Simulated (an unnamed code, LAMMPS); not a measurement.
# Gaps and forces of glassy 62P2O5-14Al2O3-24BaO (mol %) (160 atoms) up the ladder of functionals

Wanted: a ladder of functionals for glassy 62P2O5-14Al2O3-24BaO (mol %) (160 atoms) at one geometry.

Calculated with the unnamed code; Kohn-Sham DFT, PBE, PAW (set soft_2), plane waves.

### 1. Set-up

The cell holds 160 atoms: 36 P, 8 Al, 7 Ba and 109 O. Its edges and angles: a = 13.082 Å, b = 13.082 Å, c = 13.082 Å, α = 90.0°, β = 90.0°, γ = 90.0°. 160 atoms (36 P, 8 Al, 7 Ba, 109 O) placed at random at 2.92 g/cm³, melted at 4000 K for 10 ps at fixed volume with the Morse and Coulomb pair potential with partial charges (Pedone, Malavasi, Menziani, Cormack and Segre, J. Phys. Chem. B 110, 11780 (2006)). Quenched from 4000 K to 300 K at 1000 K/ps and fixed volume, held 10 ps at zero pressure.

Limits known from the start: The quench rate of 1000 K/ps is orders of magnitude faster than experiment, which tends to freeze in extra defects. The network of bonds at the start is that of the classical potential that made the cell, and needn't be the one that DFT or experiment would give. Sampling is at Γ alone, for a cell whose shortest periodic width is 13 Å. No spin–orbit coupling is included, so levels derived from the heavy atoms are approximate.

### 2. The classical run that made the cell

A classical potential makes the cell.

This step: classical MD, Morse and Coulomb pair potential with partial charges (Pedone, Malavasi, Menziani, Cormack and Segre, J. Phys. Chem. B 110, 11780 (2006)) (LAMMPS 22 Jul 2025 - Update 4).

File in.lmp:

```
# melt-quench of P36Al8Ba7O109
units metal
atom_style charge
boundary p p p
region box block 0 13.1970 0 13.1970 0 13.1970
create_box 4 box
mass 1 30.9738   # P
mass 2 26.9815   # Al
mass 3 137.3270   # Ba
mass 4 15.9990   # O
create_atoms 1 random 36 314820 NULL overlap 1.5 maxtry 2000
create_atoms 2 random 8 314827 NULL overlap 1.5 maxtry 2000
create_atoms 3 random 7 314834 NULL overlap 1.5 maxtry 2000
create_atoms 4 random 109 314841 NULL overlap 1.5 maxtry 2000
pair_style hybrid/overlay pedone 5.5 coul/long 8.0
pair_coeff * * coul/long
pair_coeff 1 4 pedone 0.831326 2.585833 1.800790 1   # P-O
pair_coeff 2 4 pedone 0.361581 1.900442 2.164818 0.9   # Al-O
pair_coeff 3 4 pedone 0.065011 1.547596 3.393410 5   # Ba-O
pair_coeff 4 4 pedone 0.042395 1.379316 3.618701 22   # O-O
set type 1 charge 3
set type 2 charge 1.8
set type 3 charge 1.2
set type 4 charge -1.2
kspace_style pppm 1.0e-4
neigh_modify delay 0 every 1 check yes
thermo_style custom step time temp pe press density
thermo_modify norm yes
timestep 0.002
thermo 100
min_style cg
minimize 1e-4 1e-4 200 2000
reset_timestep 0
velocity all create 4000 314821 mom yes dist gaussian
# [... 11 lines left out ...]
fix md all nvt temp 4000 300 0.2
run 1850 post no
unfix md
thermo 1666
fix md all npt temp 300 300 0.2 iso 0 0 2
run 5000 post no
unfix md
write_dump all custom glass.dump id type xs ys zs modify sort id
```

The run is started by

```
lmp -in in.lmp -log none -nocite
```

Numbers of over 12 decimals in the logs are rounded to 6 here.

Output:

```text
LAMMPS (22 Jul 2025 - Update 4)
Created orthogonal box = (0 0 0) to (13.197 13.197 13.197)
Created 36 atoms
Created 8 atoms
Created 7 atoms
Created 109 atoms
PPPM initialization ...
  G vector (1/distance) = 0.38535206
  grid = 15 15 15
  estimated relative force accuracy = 6.3570345e-05
   Step          Time           Temp          PotEng         Press         Density
         0   0              0             -2.1274662      593839.36      2.9159772
       100   0.2            0             -20.078413     -4380.4839      2.9159772
       112   0.224          0             -20.114854     -9004.7274      2.9159772
Loop for 112 steps with 160 atoms
Minimization stats:
  Stopping criterion = energy tolerance
  Energy initial, next-to-last, final =
     -2.12746618300488   -20.113331161055  -20.1148542843178
  Force two-norm initial, final = 457.53734 3.7991519
  Iterations, force evaluations = 112 149
[... 7 lines left out ...]
      1666   3.332          4121.3652     -19.63421       91048.069      2.9159772
      2499   4.998          4511.6504     -19.784013      83677.612      2.9159772
      3332   6.664          3608.0899     -19.686343      62319.636      2.9159772
      4165   8.33           4384.0468     -19.722362      29529.921      2.9159772
      4998   9.996          3958.6917     -19.693913      72737.574      2.9159772
[... 2 lines left out ...]
Loop for 5000 steps with 160 atoms
   Step          Time           Temp          PotEng         Press         Density
[... 12 lines left out ...]
Loop for 1850 steps with 160 atoms
   Step          Time           Temp          PotEng         Press         Density
[... 1 line left out ...]
      8330   16.66          277.28921     -20.259474     -3216.7759      2.9977981
      9996   19.992         307.81752     -20.254825      14894.983      3.0524515
     11662   23.324         315.95511     -20.253444     -3841.925       2.9814298
     12850   25.7           286.03717     -20.252033     -4764.23        2.9936239
Loop for 5000 steps with 160 atoms
```

### 3. Plane-wave single point

This run is the reference for what follows, at a cutoff of 420 eV.

File input.yaml:

```yaml
crystal:
  lattice:
    - [13.0819, 0.0, 0.0]
    - [0.0, 13.0819, 0.0]
    - [0.0, 0.0, 13.0819]
  atoms:
    - { symbol: P, position: [0.83733, 0.6533, 0.00018] }
    - { symbol: P, position: [0.33246, 0.20327, 0.12086] }
    - { symbol: P, position: [0.78668, 0.75541, 0.51725] }
    - { symbol: P, position: [0.61605, 0.61487, 0.79017] }
    - { symbol: P, position: [0.62082, 0.39208, 0.13711] }
    - { symbol: P, position: [0.74125, 0.09071, 0.14036] }
    - { symbol: P, position: [0.4864, 0.31793, 0.84756] }
    - { symbol: P, position: [0.64559, 0.90799, 0.2422] }
    - { symbol: P, position: [0.36711, 0.94528, 0.84651] }
    - { symbol: P, position: [0.01821, 0.09375, 0.75368] }
    - { symbol: P, position: [0.33054, 0.94572, 0.59914] }
    - { symbol: P, position: [0.59037, 0.00085, 0.90074] }
    - { symbol: P, position: [0.31067, 0.97816, 0.30567] }
    - { symbol: P, position: [0.42373, 0.57722, 0.28576] }
    - { symbol: P, position: [0.54494, 0.19128, 0.03852] }
    - { symbol: P, position: [0.06795, 0.68174, 0.99268] }
    - { symbol: P, position: [0.03967, 0.97738, 0.55277] }
    - { symbol: P, position: [0.84286, 0.65516, 0.72774] }
    - { symbol: P, position: [0.1328, 0.49778, 0.8691] }
    - { symbol: P, position: [0.17972, 0.76689, 0.54386] }
    - { symbol: P, position: [0.6617, 0.80762, 0.02524] }
    - { symbol: P, position: [0.05249, 0.29253, 0.9518] }
    - { symbol: P, position: [0.02876, 0.29172, 0.6422] }
    - { symbol: P, position: [0.96184, 0.84731, 0.19905] }
    - { symbol: P, position: [0.4781, 0.05321, 0.45425] }
    - { symbol: P, position: [0.0473, 0.38946, 0.17032] }
    - { symbol: P, position: [0.84517, 0.42079, 0.63539] }
    - { symbol: P, position: [0.12655, 0.10664, 0.37882] }
    - { symbol: P, position: [0.9065, 0.86129, 0.81342] }
    - { symbol: P, position: [0.24222, 0.67239, 0.15756] }
    - { symbol: P, position: [0.80422, 0.98476, 0.51367] }
    - { symbol: P, position: [0.31517, 0.56441, 0.48573] }
    [... 122 atom lines left out ...]
    - { symbol: O, position: [0.54343, 0.71127, 0.79946] }
    - { symbol: O, position: [0.96324, 0.63786, 0.71561] }
    - { symbol: O, position: [0.09417, 0.87115, 0.55636] }
    - { symbol: O, position: [0.94452, 0.26971, 0.92162] }
    - { symbol: O, position: [0.04361, 0.20925, 0.72585] }
    - { symbol: O, position: [0.39632, 0.58187, 0.39974] }
kpoints:
  mp_grid: { grid: [1, 1, 1] }
hamiltonian:
  xc: pbe
scf:
  occupations: { method: fixed }
output:
  forces: true
  stress: true
  populations: true
  dos:
    method: { smearing: { sigma: 0.08 } }
    de: 0.1
    projected: { site_lists: { Al: [Al], Ba: [Ba], O: [O], P: [P] } }
  eigenvalues: true
  write_density: true
  write_potential: true
  volumetric_format: npy
```

The run is started by

```
dft run input.yaml --threads 4 --pin off --max-ram 15872MiB --backend cpu --events-out ev --progress --plain --runs-dir out
```

Output:

```text
Engine: dft, aarch64-unknown-linux-gnu
Pseudopotentials: kind: paw
Pseudopotential: P, paw, valence charge 5, recommended cutoff 420 eV (normal), P.paw
Pseudopotential: Al, paw, valence charge 3, recommended cutoff 420 eV (normal), Al.paw
Pseudopotential: Ba, paw, valence charge 10, recommended cutoff 420 eV (normal), Ba.paw
Pseudopotential: O, paw, valence charge 6, recommended cutoff 420 eV (normal), O.paw
[... 5 lines on functional and potentials left out ...]
Crystal: 160 atoms, lattice volume = 2238.785 Å³
Basis set: ecut = 420 eV, 43723 PW (Γ), exchange–correlation on 180×180×180 points (8 copies of the dense FFT grid, shifted against one another)
Bands: 624, of which v1, the nominal top of the filled ones, is band 464 counted from 1 (463 counted from 0)
Symmetry: 1 space group operations
Space group: P1 (ITA 1), of the structure as read, at distance tolerance 1.3e-4 Å
k-points: 1
[... 9 lines on functional and potentials left out ...]
Initial density: superposition of atomic densities (neutral atoms: chi_scale 0, normalization atom), corrected by the library's trained network
Initial wavefunctions: pseudopotential atomic-orbital guess
Functional: x = pbe(κ = 0.804, μ = 0.219515), c = pbe(β = 0.066725)
SCF iter   1: F=—  HF=-135070.458919 eV  |F-HF|=—  |Δ(HF+E_count)|=         —  Δρ=4.44e-3  dr2=7.71e-1  ethr=1.77e-3  ⟨swp⟩=6.0  Hψ=2519  notcnv=0  defer=158
preconditioner: auto → Resta (q_TF=auto, 2.356 Å⁻¹)  ε∞=3.2  [insulator: Δε(μ)=1.874 eV  Ē_g=15.953 eV  n_scr=484 (ndim 8)  ℏωp=23.7 eV  f_vac=0.161  ε∞_Penn≈3.2]
SCF iter   2: F=—  HF=-135070.305056 eV  |F-HF|=—  |Δ(HF+E_count)|=   1.54e-1  Δρ=2.30e-3  dr2=1.74e-1  ethr=8.31e-5  ⟨swp⟩=3.0  Hψ=1082  notcnv=0  defer=157
SCF iter   3: F=—  HF=-135070.273465 eV  |F-HF|=—  |Δ(HF+E_count)|=   3.16e-2  Δρ=1.10e-3  dr2=4.67e-2  ethr=1.88e-5  ⟨swp⟩=4.0  Hψ=831  notcnv=0  defer=158
SCF iter   4: F=—  HF=-135070.262101 eV  |F-HF|=—  |Δ(HF+E_count)|=   1.14e-2  Δρ=4.86e-4  dr2=5.97e-3  ethr=5.04e-6  ⟨swp⟩=3.0  Hψ=893  notcnv=0  defer=158
SCF iter   5: F=—  HF=-135070.261281 eV  |F-HF|=—  |Δ(HF+E_count)|=   8.20e-4  Δρ=2.48e-4  dr2=1.30e-3  ethr=6.44e-7  ⟨swp⟩=2.0  Hψ=1084  notcnv=0  defer=158
SCF iter   6: F=—  HF=-135070.261190 eV  |F-HF|=—  |Δ(HF+E_count)|=   9.11e-5  Δρ=7.57e-5  dr2=1.19e-4  ethr=1.40e-7  ⟨swp⟩=3.0  Hψ=925  notcnv=0  defer=158
SCF iter   7: F=—  HF=-135070.261225 eV  |F-HF|=—  |Δ(HF+E_count)|=   3.46e-5  Δρ=3.74e-5  dr2=2.78e-5  ethr=1.29e-8  ⟨swp⟩=3.0  Hψ=1016  notcnv=0  defer=157
SCF iter   8: F=—  HF=-135070.261733 eV  |F-HF|=—  |Δ(HF+E_count)|=   5.08e-4  Δρ=1.22e-5  dr2=3.16e-6  ethr=2.99e-9  ⟨swp⟩=3.0  Hψ=1135  notcnv=0  defer=157
SCF iter   9: F=—  HF=-135070.261734 eV  |F-HF|=—  |Δ(HF+E_count)|=   1.49e-6  Δρ=4.86e-6  dr2=5.06e-7  ethr=3.41e-10  ⟨swp⟩=3.0  Hψ=908  notcnv=0  defer=157
SCF iter  10: F=—  HF=-135070.261734 eV  |F-HF|=—  |Δ(HF+E_count)|=   1.88e-7  Δρ=2.86e-6  dr2=1.54e-7  ethr=1.08e-11  ⟨swp⟩=38.0  Hψ=9295  notcnv=0
SCF iter  11: F=-135070.261734 eV  HF=-135070.261734 eV  |F-HF|=1.00e-8  |Δ(HF+E_count)|=   5.06e-9  Δρ=7.31e-7  dr2=1.05e-8  ethr=1.08e-11  ⟨swp⟩=12.0  Hψ=4400  notcnv=0
SCF 1 converged in 11 iterations: F = -135070.261734 eV  dr2 = 1.05e-8
  greatest PAW one-centre occupation: 0.955 electrons in one spin orbital (limit 2), on the Ba atom at site 47 (counted from 0), in its partial waves of l = 0
SCF converged after 11 iterations
Free energy (F): -135070.261734 eV
Harris-Foulkes:  -135070.261734 eV  (|F-HF|=1.00e-8)
Internal energy: -135070.261734 eV  (E = F + TS)
E sigma→0 (E₀):  -135070.261734 eV
Fermi energy:    5.106261 eV
--- Per-component energies (eV) ---
  E_band       = -4420.085597
  E_kinetic    = 23618.828450
  E_local      = -66700.848181  (includes V_loc(G=0)·N_el)
  E_nonlocal   = 6804.482719
  E_hartree    = 25071.573830
  E_xc         = -11838.523169
  E_vxc        = -13746.365684  (∫ρ·V_xc dr)
  E_paw        = -78122.335587  (= ΣΔE_a)
  E_vpaw       = -4539.607155  (= ΣTr[D̂ρ^β])
  E_aug_tail   = 0.276514  (compensation charges beyond the density's cutoff)
  E_ewald      = -33903.716310
  E_smearing   = -0.000000  (= −TS)
  E_closure    = 0.000000  (closes the sum)
  Σ components = -135070.261734   (vs F -135070.261734, Δ=0.00e0)
--- Forces (eV/Å), atoms counted from 1 ---
  atom   1  P     -2.16776761    -4.52961450    -0.66937318
  atom   2  P     -3.55639168     1.17000981     1.02885002
  atom   3  P      1.49585713    -3.98953647    -4.24003878
  atom   4  P     -0.83851452    -1.89446385     3.09649859
  atom   5  P      2.18868087    -0.77234927     3.95266100
  atom   6  P     -1.04786174    -3.63563963    -5.50960277
  atom   7  P      1.21440162     2.76280420    -2.38691163
  atom   8  P     -3.16953545    -1.10668597     0.84090912
  atom   9  P     -0.38931082    -1.39491269     1.07986499
  atom  10  P     -2.21871485    -0.26738811     2.80773083
  atom  11  P     -1.46349187     6.60661627    -0.01318061
  atom  12  P      1.16131991     0.75370416     0.87666224
  atom  13  P      0.93771085    -4.61892977     1.64163097
  atom  14  P      0.78097818    -0.92114692    -3.80599941
[...]
atom 159  O      0.89438557    -0.88270849     2.77056807
  atom 160  O      1.12631768     1.82905102     2.87810475
  max |Σ_I F_I| component: 1.50e-4 eV/Å
--- Stress (GPa, compression-positive) ---
        3.433586       1.457743      -0.492860
        1.457746       1.564325      -0.272278
       -0.492857      -0.272278       2.703591
  P = ⅓ Tr σ = 2.5672 GPa (25.672 kbar)
--- Band table (eV) ---
  k-point 0: bands = ["-22.2270", "-22.0254", "-22.0186", "-21.9865", [... 608 levels ...], "13.2777", "13.2960", "13.3035", "13.3276", "13.3281", "13.3454", "13.3751", "13.3871", "13.4169", "13.4365", "13.4412", "13.4550"]
--- Löwdin populations: 160 sites ---
  site symbol       q [e]
     0      P      2.8109
     1      P      2.7922
     2      P      2.8201
[...]
159      O      6.7780
  spilling = 0.016966 (of n_electrons = 928.000000)
```

Wall time 1.7 min (4 threads of Arm Neoverse V1, shared host); peak memory 3.6 GiB.

Reading the cycles: dr2 is the Hartree energy of the density residual (eV), the measure of convergence; HF is the Harris–Foulkes estimate of the energy, which meets the free energy F at convergence.

The run gave:

```yaml
free_energy: -135070.2617 eV
free_energy_per_atom: -844.1891 eV/atom
scf_cycles: 11
pressure: 2.567 GPa
r_m_s_force_component: 1.535 eV/Å
longest_force: 6.767 eV/Å
fermi_energy: 5.106 eV
spacing_of_highest_filled_and_lowest_empty_level: 0.8794 eV
spilling_of_the_projection: 0.01697
```

The r.m.s. force component of 1.5 eV/Å and the pressure of 2.6 GPa set the scale for the differences below.

(Continued in part 2 of 3.)

[Logs are printed without paths, hosts, clocks, repeated set-up lines and the standing remarks that a program may print on its own settings, such as how far it seeks lower states.]

[Hosts, paths, dates, database ids (printed as entryN), source tags and the programs' standing remarks are cut or masked in the printed files.]
